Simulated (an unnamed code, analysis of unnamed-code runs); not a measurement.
**SrAl2S4 (Cccm), nudged elastic band: V_S hop (3.4 Å) (q = 0)**

Wanted: path and barrier of a jump of S in SrAl2S4 (Cccm) at charge 0. The case: V_S hop (3.4 Å), in a cell of 56 host atoms with 1 S taken out.

Calculated with the unnamed code; plane-wave PAW DFT, PBEsol; nudged elastic band between two relaxed defect structures.

## (1) The starting structure

The cell holds 55 atoms: 8 Sr, 16 Al and 31 S. Its edges and angles: a = 14.695 Å, b = 11.978 Å, c = 11.937 Å, α = 75.8°, β = 52.2°, γ = 52.0°. It derives from SrAl2S4 (space group Cccm). Nearest the centre at fractional (0.501, 0.501, 0.749): Al14 at 1.48 Å, Al12 at 1.48 Å, S48 at 1.70 Å, S30 at 3.33 Å, S28 at 3.33 Å, S32 at 3.48 Å, S26 at 3.48 Å, S31 at 3.51 Å.

The cell's shortest repeat is 11.8 Å.

## (2) Relaxation of the start point, charge 0

A barrier is counted from a minimum, so both ends are relaxed first. Small random displacements break the symmetry of the ideal sites, so that the defect can distort if it gains by it.

q0.start/input.yaml reads:

```yaml
crystal:
  lattice:
    - [0.0, 10.36681709, 10.41477452]
    - [5.91708563, 0.0, 10.41477452]
    - [5.91708563, 10.36681709, 0.0]
  atoms:
    - { symbol: Sr, position: [0.375, 0.875, 0.125] }
    - { symbol: Sr, position: [0.375, 0.875, 0.625] }
    - { symbol: Sr, position: [0.875, 0.375, 0.125] }
    - { symbol: Sr, position: [0.875, 0.375, 0.625] }
    - { symbol: Sr, position: [0.125, 0.625, 0.375] }
    - { symbol: Sr, position: [0.125, 0.625, 0.875] }
    - { symbol: Sr, position: [0.625, 0.125, 0.375] }
    - { symbol: Sr, position: [0.625, 0.125, 0.875] }
    - { symbol: Al, position: [0.11860939, 0.88139061, 0.11981368] }
    - { symbol: Al, position: [0.11860939, 0.88139061, 0.61981368] }
    - { symbol: Al, position: [0.61860939, 0.38139061, 0.11981368] }
    - { symbol: Al, position: [0.61860939, 0.38139061, 0.61981368] }
    - { symbol: Al, position: [0.38139061, 0.61860939, 0.38018632] }
    - { symbol: Al, position: [0.38139061, 0.61860939, 0.88018632] }
    - { symbol: Al, position: [0.88139061, 0.11860939, 0.38018632] }
    - { symbol: Al, position: [0.88139061, 0.11860939, 0.88018632] }
    - { symbol: Al, position: [0.36981368, 0.13018632, 0.36860939] }
    - { symbol: Al, position: [0.36981368, 0.13018632, 0.86860939] }
    - { symbol: Al, position: [0.86981368, 0.63018632, 0.36860939] }
    - { symbol: Al, position: [0.86981368, 0.63018632, 0.86860939] }
    - { symbol: Al, position: [0.13018632, 0.36981368, 0.13139061] }
    - { symbol: Al, position: [0.13018632, 0.36981368, 0.63139061] }
    - { symbol: Al, position: [0.63018632, 0.86981368, 0.13139061] }
    - { symbol: Al, position: [0.63018632, 0.86981368, 0.63139061] }
    - { symbol: S, position: [0.32363615, 0.67636385, 0.09106717] }
    - { symbol: S, position: [0.32363615, 0.67636385, 0.59106717] }
    - { symbol: S, position: [0.82363615, 0.17636385, 0.09106717] }
    - { symbol: S, position: [0.82363615, 0.17636385, 0.59106717] }
    - { symbol: S, position: [0.17636385, 0.82363615, 0.40893283] }
    - { symbol: S, position: [0.17636385, 0.82363615, 0.90893283] }
    - { symbol: S, position: [0.67636385, 0.32363615, 0.40893283] }
    - { symbol: S, position: [0.67636385, 0.32363615, 0.90893283] }
    - { symbol: S, position: [0.34106717, 0.15893283, 0.07363615] }
    - { symbol: S, position: [0.34106717, 0.15893283, 0.57363615] }
    - { symbol: S, position: [0.84106717, 0.65893283, 0.07363615] }
    - { symbol: S, position: [0.84106717, 0.65893283, 0.57363615] }
    - { symbol: S, position: [0.15893283, 0.34106717, 0.42636385] }
    - { symbol: S, position: [0.15893283, 0.34106717, 0.92636385] }
    - { symbol: S, position: [0.65893283, 0.84106717, 0.42636385] }
    - { symbol: S, position: [0.65893283, 0.84106717, 0.92636385] }
    - { symbol: S, position: [0.41743096, 0.91743096, 0.33256904] }
    - { symbol: S, position: [0.41743096, 0.91743096, 0.83256904] }
    - { symbol: S, position: [0.91743096, 0.41743096, 0.33256904] }
    - { symbol: S, position: [0.91743096, 0.41743096, 0.83256904] }
    - { symbol: S, position: [0.08256904, 0.08256904, 0.16743096] }
    - { symbol: S, position: [0.08256904, 0.08256904, 0.66743096] }
    - { symbol: S, position: [0.58256904, 0.58256904, 0.16743096] }
    - { symbol: S, position: [0.58256904, 0.58256904, 0.66743096] }
    - { symbol: S, position: [0.08256904, 0.58256904, 0.16743096] }
    - { symbol: S, position: [0.08256904, 0.58256904, 0.66743096] }
    - { symbol: S, position: [0.58256904, 0.08256904, 0.16743096] }
    - { symbol: S, position: [0.58256904, 0.08256904, 0.66743096] }
    - { symbol: S, position: [0.41743096, 0.41743096, 0.33256904] }
    - { symbol: S, position: [0.91743096, 0.91743096, 0.33256904] }
    - { symbol: S, position: [0.91743096, 0.91743096, 0.83256904] }
basis:
  ecutwfc: 420
  xc_grid: 2
hamiltonian:
  xc: pbesol
kpoints:
  mp_grid: { grid: [1, 1, 1], shift: [0.25, 0.25, 0.25] }
scf:
  occupations: { method: fixed }
  max_iter: 120
output:
  forces: true
relax:
  f_tol: 0.02
  max_steps: 70
  random_displacement: { amplitude: 0.03, seed: 7104 }
```

Run with:

```console
$ dft run input.yaml --threads 4 --pin off --max-ram 7536MiB --backend cpu --events-out ev --progress --plain --runs-dir out
```

Numbers of over 12 decimals in the logs are rounded to 6 here.

What it wrote:

```text
[... repeated set-up lines and file paths are left out, and long positions are rounded to six places ...]
The last accepted step is kept in <dir> (removed where the run ends without a failure and the disk answers)
Engine: dft, aarch64-unknown-linux-gnu
Pseudopotentials: kind: paw
Pseudopotential: Sr, paw, valence charge 10, recommended cutoff 420 eV (normal), Sr.paw
Pseudopotential: Al, paw, valence charge 3, recommended cutoff 420 eV (normal), Al.paw
Pseudopotential: S, paw, valence charge 6, recommended cutoff 420 eV (normal), S.paw
Functional definition: PBEsol
  exchange = pbesol_x
  correlation = pbesol_c
Crystal: 55 atoms, lattice volume = 1277.713 Å³
Basis set: ecut = 420 eV, 24919 PW (Γ), exchange–correlation on 200×162×160 points (8 copies of the dense FFT grid, shifted against one another)
Bands: 212, of which v1, the nominal top of the filled ones, is band 157 counted from 1 (156 counted from 0)
Symmetry: 1 space group operations
k-points: 1
Non-local potential: Sr, projectors of the file, l = 0: 3, l = 1: 2, l = 2: 2
Non-local potential: Al, projectors of the file, l = 0: 2, l = 1: 2, l = 2: 1
Non-local potential: S, projectors of the file, l = 0: 2, l = 1: 2, l = 2: 2
PAW form: soft (Blöchl's): semilocal exchange-correlation on the pseudo side does not see the compensation charge
PAW frozen core: Sr, regenerated for the run's functional, and the local potential with it (the file was generated under x = pbe(κ = 0.804, μ = 0.219515), c = pbe(β = 0.066725))
PAW frozen core: Al, regenerated for the run's functional, and the local potential with it (the file was generated under x = pbe(κ = 0.804, μ = 0.219515), c = pbe(β = 0.066725))
PAW frozen core: S, regenerated for the run's functional, and the local potential with it (the file was generated under x = pbe(κ = 0.804, μ = 0.219515), c = pbe(β = 0.066725))
PAW one-centre angular grid: Sr, 110 points (default); XC on 64 Gauss nodes
PAW one-centre angular grid: Al, 110 points (default); XC on 64 Gauss nodes
PAW one-centre angular grid: S, 110 points (default); XC on 64 Gauss nodes
Initial density: superposition of atomic densities (neutral atoms: chi_scale 0, normalization atom), corrected by the library's trained network
Initial wavefunctions: pseudopotential atomic-orbital guess
Functional: x = pbesol(κ = 0.804, μ = 0.123457), c = pbesol(β = 0.046)
SCF iter   1: F=—  HF=-63840.801169 eV  |F-HF|=—  |Δ(HF+E_count)|=         —  Δρ=3.80e-3  dr2=3.56e-1  ethr=1.77e-3  ⟨swp⟩=9.0  Hψ=764  notcnv=0  defer=51
preconditioner: auto → Resta (q_TF=auto, 2.159 Å⁻¹)  ε∞=3.4  [insulator: Δε(μ)=1.942 eV  Ē_g=11.520 eV  n_scr=192 (ndim 8)  ℏωp=17.9 eV  f_vac=0.037  ε∞_Penn≈3.4]
SCF iter   2: F=—  HF=-63840.717262 eV  |F-HF|=—  |Δ(HF+E_count)|=   8.39e-2  Δρ=1.52e-3  dr2=5.31e-2  ethr=1.13e-4  ⟨swp⟩=3.0  Hψ=317  notcnv=0  defer=53
SCF iter   3: F=—  HF=-63840.709687 eV  |F-HF|=—  |Δ(HF+E_count)|=   7.58e-3  Δρ=4.58e-4  dr2=3.75e-3  ethr=1.69e-5  ⟨swp⟩=4.0  Hψ=264  notcnv=0  defer=43
automatic band count: iteration 3 solves 202 bands in place of 212: the levels show a gap, and the empty bands left out lie too high to hold charge; the band table lists the bands solved (type scf.n_extra_bands for more)
SCF iter   4: F=—  HF=-63840.710979 eV  |F-HF|=—  |Δ(HF+E_count)|=   1.29e-3  Δρ=8.45e-5  dr2=1.63e-4  ethr=1.19e-6  ⟨swp⟩=3.0  Hψ=352  notcnv=0  defer=43
SCF iter   5: F=—  HF=-63840.711028 eV  |F-HF|=—  |Δ(HF+E_count)|=   4.88e-5  Δρ=2.95e-5  dr2=2.81e-5  ethr=5.20e-8  ⟨swp⟩=2.0  Hψ=257  notcnv=0  defer=43
SCF iter   6: F=-63840.711036 eV  HF=-63840.711036 eV  |F-HF|=3.86e-7  |Δ(HF+E_count)|=   7.86e-6  Δρ=9.88e-6  dr2=3.18e-6  ethr=3.18e-9  ⟨swp⟩=5.0  Hψ=672  notcnv=0
SCF 1 converged in 6 iterations: F = -63840.711036 eV  dr2 = 3.18e-6
  greatest PAW one-centre occupation: 0.986 electrons in one spin orbital (limit 2), on the Sr atom at site 2 (counted from 0), in its partial waves of l = 0
relax step   1: F+E_penalty+E_count = -63840.71103628 eV  Δ(F+E_penalty+E_count) = +0.000e0 eV  max|allowed force component| = 1.512e0 eV/Å  Δτ_max = 0.0000 Å  (6 SCF iters, dr2 threshold 1.00e-5 eV, accepted)
[... the SCF cycles and remarks between the steps are left out from here to the last step ...]
relax step   2: F+E_penalty+E_count = -63841.20960425 eV  Δ(F+E_penalty+E_count) = -4.986e-1 eV  max|allowed force component| = 3.279e-1 eV/Å  Δτ_max = 0.1996 Å  (5 SCF iters, dr2 threshold 1.00e-4 eV, accepted)
relax step   3: F+E_penalty+E_count = -63841.27979007 eV  Δ(F+E_penalty+E_count) = -7.019e-2 eV  max|allowed force component| = 1.501e-1 eV/Å  Δτ_max = 0.0748 Å  (5 SCF iters, dr2 threshold 6.72e-6 eV, accepted)
relax step   4: F+E_penalty+E_count = -63841.28722780 eV  Δ(F+E_penalty+E_count) = -7.438e-3 eV  max|allowed force component| = 3.611e-2 eV/Å  Δτ_max = 0.0188 Å  (5 SCF iters, dr2 threshold 1.41e-6 eV, accepted)
relax step   5: F+E_penalty+E_count = -63841.28613758 eV  Δ(F+E_penalty+E_count) = +1.090e-3 eV  max|allowed force component| = 4.238e-2 eV/Å  Δτ_max = 0.0164 Å  (6 SCF iters, rejected (line search))
SCF iter   1: F=—  HF=-63841.287947 eV  |F-HF|=—  |Δ(HF+E_count)|=         —  Δρ=5.14e-4  dr2=3.05e-3  ethr=9.11e-6  ⟨swp⟩=4.0  Hψ=351  notcnv=0  defer=43
automatic band count: iteration 1 solves 202 bands in place of 212: the levels show a gap, and the empty bands left out lie too high to hold charge; the band table lists the bands solved (type scf.n_extra_bands for more)
SCF iter   2: F=—  HF=-63841.287587 eV  |F-HF|=—  |Δ(HF+E_count)|=   3.60e-4  Δρ=2.79e-4  dr2=8.01e-4  ethr=9.72e-7  ⟨swp⟩=2.0  Hψ=359  notcnv=0  defer=43
SCF iter   3: F=—  HF=-63841.287474 eV  |F-HF|=—  |Δ(HF+E_count)|=   1.13e-4  Δρ=4.33e-5  dr2=2.83e-5  ethr=2.55e-7  ⟨swp⟩=3.0  Hψ=312  notcnv=0  defer=41
SCF iter   4: F=—  HF=-63841.288454 eV  |F-HF|=—  |Δ(HF+E_count)|=   9.80e-4  Δρ=9.81e-6  dr2=1.75e-6  ethr=9.00e-9  ⟨swp⟩=2.0  Hψ=264  notcnv=0  defer=39
SCF iter   5: F=—  HF=-63841.288454 eV  |F-HF|=—  |Δ(HF+E_count)|=   4.75e-7  Δρ=3.13e-6  dr2=2.10e-7  ethr=5.57e-10  ⟨swp⟩=2.0  Hψ=312  notcnv=0  defer=39
SCF iter   6: F=-63841.288454 eV  HF=-63841.288454 eV  |F-HF|=1.95e-8  |Δ(HF+E_count)|=   7.90e-8  Δρ=9.83e-7  dr2=2.60e-8  ethr=3.18e-11  ⟨swp⟩=5.0  Hψ=615  notcnv=0
SCF 6 converged in 6 iterations: F = -63841.288454 eV  dr2 = 2.60e-8
relax step   6: F+E_penalty+E_count = -63841.28845412 eV  Δ(F+E_penalty+E_count) = -1.226e-3 eV  max|allowed force component| = 1.127e-2 eV/Å  Δτ_max = 0.0079 Å  (6 SCF iters, accepted)
SCF converged after 6 iterations
Free energy (F): -63841.288454 eV
Harris-Foulkes:  -63841.288454 eV  (|F-HF|=1.95e-8)
Internal energy: -63841.288454 eV  (E = F + TS)
E sigma→0 (E₀):  -63841.288454 eV
Fermi energy:    5.263223 eV
--- Per-component energies (eV) ---
  E_band       = -1021.553928
  E_kinetic    = 5669.208880
  E_local      = -10422.775090  (includes V_loc(G=0)·N_el)
  E_nonlocal   = 2673.535817
  E_hartree    = 3047.992634
  E_xc         = -5001.525087
  E_vxc        = -4490.655921  (∫ρ·V_xc dr)
  E_paw        = -46542.802510  (= ΣΔE_a)
  E_vpaw       = -546.853032  (= ΣTr[D̂ρ^β])
  E_aug_tail   = -0.000000  (compensation charges beyond the density's cutoff)
  E_ewald      = -13268.224529
  E_core_change = 3.301432  (= ΣΔE_core)
  E_smearing   = -0.000000  (= −TS)
  E_closure    = -0.000000  (closes the sum)
  Σ components = -63841.288454   (vs F -63841.288454, Δ=0.00e0)
--- Forces (eV/Å), atoms counted from 1 ---
  atom   1  Sr     0.00245983     0.00343584     0.00204377
  atom   2  Sr    -0.00027306     0.00194898    -0.00078178
  [... 9 atoms left out ...]
  atom  12  Al    -0.00882554     0.00434986     0.00221787
  [... 1 atom left out ...]
  atom  14  Al    -0.00166638    -0.00609772     0.00034123
  [... 10 atoms left out ...]
  atom  25  S      0.00459634     0.00705763    -0.00162341
  atom  26  S     -0.00047739    -0.00260902     0.00101278
  [... 1 atom left out ...]
  atom  28  S      0.00909142     0.00489733    -0.00113439
  [... 1 atom left out ...]
  atom  30  S     -0.00057701    -0.00422971    -0.00523280
  atom  31  S      0.00569872    -0.00595723    -0.00406241
  atom  32  S      0.00002013    -0.00051245    -0.00068639
  [... 15 atoms left out ...]
  atom  48  S      0.00345202    -0.00175512    -0.00345428
  [... 7 atoms left out ...]
  max |Σ_I F_I| component: 3.46e-5 eV/Å
--- Relaxed structure (6 steps of the walk, 5 accepted, 0 SCFs on fresh bases) ---
  F+E_penalty+E_count = -63841.28845412 eV   max|allowed force component| = 1.127e-2 eV/Å
  atoms:
    - { symbol: Sr, position: [0.375026, 0.873023, 0.123277] }
    - { symbol: Sr, position: [0.377270, 0.871958, 0.625550] }
    [... 9 atoms left out ...]
    - { symbol: Al, position: [0.601068, 0.392305, 0.638124] }
    [... 1 atom left out ...]
    - { symbol: Al, position: [0.391556, 0.601813, 0.868933] }
    [... 10 atoms left out ...]
    - { symbol: S, position: [0.327237, 0.669285, 0.084590] }
    - { symbol: S, position: [0.323485, 0.673733, 0.592460] }
    [... 1 atom left out ...]
    - { symbol: S, position: [0.815645, 0.181236, 0.597278] }
    [... 1 atom left out ...]
    - { symbol: S, position: [0.180391, 0.815968, 0.906322] }
    - { symbol: S, position: [0.669546, 0.328321, 0.418509] }
    - { symbol: S, position: [0.673768, 0.323547, 0.910424] }
    [... 15 atoms left out ...]
    - { symbol: S, position: [0.587371, 0.588433, 0.662850] }
    [... 7 atoms left out ...]
```

Wall time 53 s (4 threads of Arm Neoverse V1, shared host); peak memory 1.6 GiB.

Step by step:

| step | energy less that of the first step (eV) | largest force component (eV/Å) |
| --- | --- | --- |
| 1 | 0.0000 | 1.5124 |
| 2 | -0.4986 | 0.3279 |
| 3 | -0.5688 | 0.1501 |
| 4 | -0.5762 | 0.0361 |
| 5 | -0.5751 | 0.0424 |
| 6 | -0.5774 | 0.0113 |

Relaxation step 5 was tried and not accepted.

The atoms that moved most (Å, from the sites as typed, ahead of the random displacement, the mean shift of all atoms taken out):

| atom | dx | dy | dz | length |
| --- | --- | --- | --- | --- |
| Al12 | 0.172 | 0.008 | -0.066 | 0.185 |
| Al14 | -0.167 | -0.011 | -0.066 | 0.180 |
| S48 | 0.007 | 0.002 | 0.114 | 0.114 |
| S25 | -0.081 | -0.030 | -0.033 | 0.092 |
| S31 | 0.084 | 0.029 | -0.019 | 0.091 |
| S28 | 0.065 | -0.018 | -0.030 | 0.074 |
| S30 | -0.061 | 0.015 | -0.035 | 0.072 |
| Sr8 | -0.057 | 0.041 | 0.001 | 0.070 |

Neighbours of S48 at the end:

| atom | distance (Å) |
| --- | --- |
| Al14 | 2.304 |
| Al12 | 2.309 |
| Sr2 | 3.047 |
| Sr4 | 3.048 |
| S42 | 3.407 |
| S43 | 3.416 |
| Al24 | 3.707 |
| Al19 | 3.725 |
| S30 | 3.759 |
| S28 | 3.761 |

This step gave:

- free energy: -63841.2885 eV
- r.m.s. move of the farther half of the atoms: 0.01437 Å
- largest move from the ideal geometry of this structure, a common shift of the far atoms taken out: 0.1863 Å

The relaxation gained 0.577 eV and ended with a largest force component of 0.011 eV/Å.

## (3) Relaxation of the end point, charge 0

The end point is relaxed in the same cell and settings, so that the two energies compare. Atoms more than 3.2 Å from the middle of the hop start where the first relaxation left them, the nearer ones on or close to their ideal places, with small random displacements.

q0.end/input.yaml reads:

```yaml
crystal:
  lattice:
    - [0.0, 10.36681709, 10.41477452]
    - [5.91708563, 0.0, 10.41477452]
    - [5.91708563, 10.36681709, 0.0]
  atoms:
    - { symbol: Sr, position: [0.37547914, 0.87340012, 0.1228271] }
    - { symbol: Sr, position: [0.37772251, 0.87233534, 0.62510065] }
[... 1 atom line left out ...]
    - { symbol: Sr, position: [0.8722468, 0.37798571, 0.62463511] }
[... 3 atom lines left out ...]
    - { symbol: Sr, position: [0.63209139, 0.11858077, 0.87184563] }
[... 3 atom lines left out ...]
    - { symbol: Al, position: [0.61860939, 0.38139061, 0.61981368] }
[... 1 atom line left out ...]
    - { symbol: Al, position: [0.38139061, 0.61860939, 0.88018632] }
[... 10 atom lines left out ...]
    - { symbol: S, position: [0.3276895, 0.66966152, 0.08414049] }
    - { symbol: S, position: [0.32393788, 0.67411026, 0.59201004] }
[... 1 atom line left out ...]
    - { symbol: S, position: [0.81609774, 0.18161309, 0.59682825] }
[... 1 atom line left out ...]
    - { symbol: S, position: [0.18084397, 0.81634484, 0.90587242] }
    - { symbol: S, position: [0.66999871, 0.32869749, 0.41805948] }
    - { symbol: S, position: [0.6742205, 0.32392384, 0.90997409] }
[... 15 atom lines left out ...]
    - { symbol: S, position: [0.419435, 0.419435, 0.830565] }
[... 6 atom lines left out ...]
    - { symbol: S, position: [0.91740111, 0.91779737, 0.83292642] }
basis:
  ecutwfc: 420
  xc_grid: 2
hamiltonian:
  xc: pbesol
kpoints:
  mp_grid: { grid: [1, 1, 1], shift: [0.25, 0.25, 0.25] }
scf:
  occupations: { method: fixed }
  max_iter: 120
output:
  forces: true
relax:
  f_tol: 0.02
  max_steps: 70
  random_displacement: { amplitude: 0.01, seed: 7104 }
```

What it wrote:

```text
[...]
Crystal: 55 atoms, lattice volume = 1277.713 Å³
Basis set: ecut = 420 eV, 24919 PW (Γ), exchange–correlation on 200×162×160 points (8 copies of the dense FFT grid, shifted against one another)
Bands: 212, of which v1, the nominal top of the filled ones, is band 157 counted from 1 (156 counted from 0)
Symmetry: 1 space group operations
k-points: 1
[...]
SCF iter   1: F=—  HF=-63840.739569 eV  |F-HF|=—  |Δ(HF+E_count)|=         —  Δρ=3.87e-3  dr2=4.08e-1  ethr=1.77e-3  ⟨swp⟩=9.0  Hψ=761  notcnv=0  defer=52
[...]
SCF iter   6: F=-63840.636136 eV  HF=-63840.636135 eV  |F-HF|=4.53e-7  |Δ(HF+E_count)|=   7.09e-6  Δρ=1.15e-5  dr2=3.19e-6  ethr=3.18e-9  ⟨swp⟩=5.0  Hψ=671  notcnv=0
SCF 1 converged in 6 iterations: F = -63840.636136 eV  dr2 = 3.19e-6
[...]
max |Σ_I F_I| component: 4.84e-5 eV/Å
--- Relaxed structure (6 steps of the walk, 5 accepted, 0 SCFs on fresh bases) ---
  F+E_penalty+E_count = -63841.28842135 eV   max|allowed force component| = 1.241e-2 eV/Å
  atoms:
    - { symbol: Sr, position: [0.375397, 0.873352, 0.124336] }
    - { symbol: Sr, position: [0.368332, 0.882195, 0.627851] }
    [... 1 atom left out ...]
    - { symbol: Sr, position: [0.882196, 0.368547, 0.621603] }
    [... 7 atoms left out ...]
    - { symbol: Al, position: [0.608497, 0.398469, 0.630867] }
    [... 1 atom left out ...]
    - { symbol: Al, position: [0.398821, 0.607813, 0.862164] }
    [... 10 atoms left out ...]
    - { symbol: S, position: [0.330660, 0.671891, 0.081531] }
    - { symbol: S, position: [0.326336, 0.676615, 0.589565] }
    [... 1 atom left out ...]
    - { symbol: S, position: [0.819721, 0.184462, 0.593439] }
    [... 1 atom left out ...]
    - { symbol: S, position: [0.184589, 0.818776, 0.902582] }
    - { symbol: S, position: [0.672814, 0.331027, 0.415104] }
    - { symbol: S, position: [0.676650, 0.326402, 0.907393] }
    [... 15 atoms left out ...]
    - { symbol: S, position: [0.412907, 0.411612, 0.836797] }
    [... 7 atoms left out ...]
[key lines of the parts left out:]
SCF converged after 5 iterations
Free energy (F): -63841.288421 eV
Fermi energy:    5.271178 eV
```

Elapsed: 52 s, on 4 threads; peak memory 1.6 GiB; 3.3 min of CPU time.

The steps of the relaxation:

| step | energy less that of the first step (eV) | largest force component (eV/Å) |
| --- | --- | --- |
| 1 | 0.0000 | 2.1577 |
| 2 | -0.5529 | 0.5291 |
| 3 | -0.4033 | 0.3054 |
| 4 | -0.6447 | 0.1036 |
| 5 | -0.6516 | 0.0345 |
| 6 | -0.6523 | 0.0124 |

Relaxation step 3 was tried and not accepted.

The atoms that moved most (Å, from the sites as typed, ahead of the random displacement):

| atom | dx | dy | dz | length |
| --- | --- | --- | --- | --- |
| Al14 | -0.171 | -0.006 | 0.070 | 0.185 |
| Al12 | 0.166 | 0.010 | 0.074 | 0.182 |
| S48 | -0.010 | -0.003 | -0.148 | 0.149 |
| Sr6 | -0.073 | 0.073 | 0.006 | 0.103 |
| Sr4 | -0.074 | 0.072 | 0.006 | 0.103 |
| Sr2 | 0.074 | -0.069 | 0.006 | 0.102 |
| Sr8 | 0.072 | -0.070 | 0.005 | 0.101 |
| S36 | 0.006 | 0.001 | -0.091 | 0.091 |

Neighbours of S48 at the end:

| atom | distance (Å) |
| --- | --- |
| Al12 | 2.303 |
| Al14 | 2.309 |
| Sr8 | 3.047 |
| Sr6 | 3.048 |
| S52 | 3.404 |
| S49 | 3.419 |
| Al18 | 3.706 |
| Al21 | 3.728 |
| S28 | 3.758 |
| S30 | 3.760 |

Read from the output:

```
free energy                                                                                       : -63841.2884 eV
r.m.s. move of the farther half of the atoms                                                      : 0.01415 Å
largest move from the ideal geometry of this structure, a common shift of the far atoms taken out : 0.1838 Å
```

The relaxation gained 0.652 eV and ended with a largest force component of 0.012 eV/Å. The end lies within 1 meV of the start.

[end of part 1 of 4]

[Logs are printed without paths, hosts, clocks, repeated set-up lines and the standing remarks that a program may print on its own settings, such as how far it seeks lower states.]

[Hosts, paths, dates, database ids (printed as entryN), source tags and the programs' standing remarks are cut or masked in the printed files.]
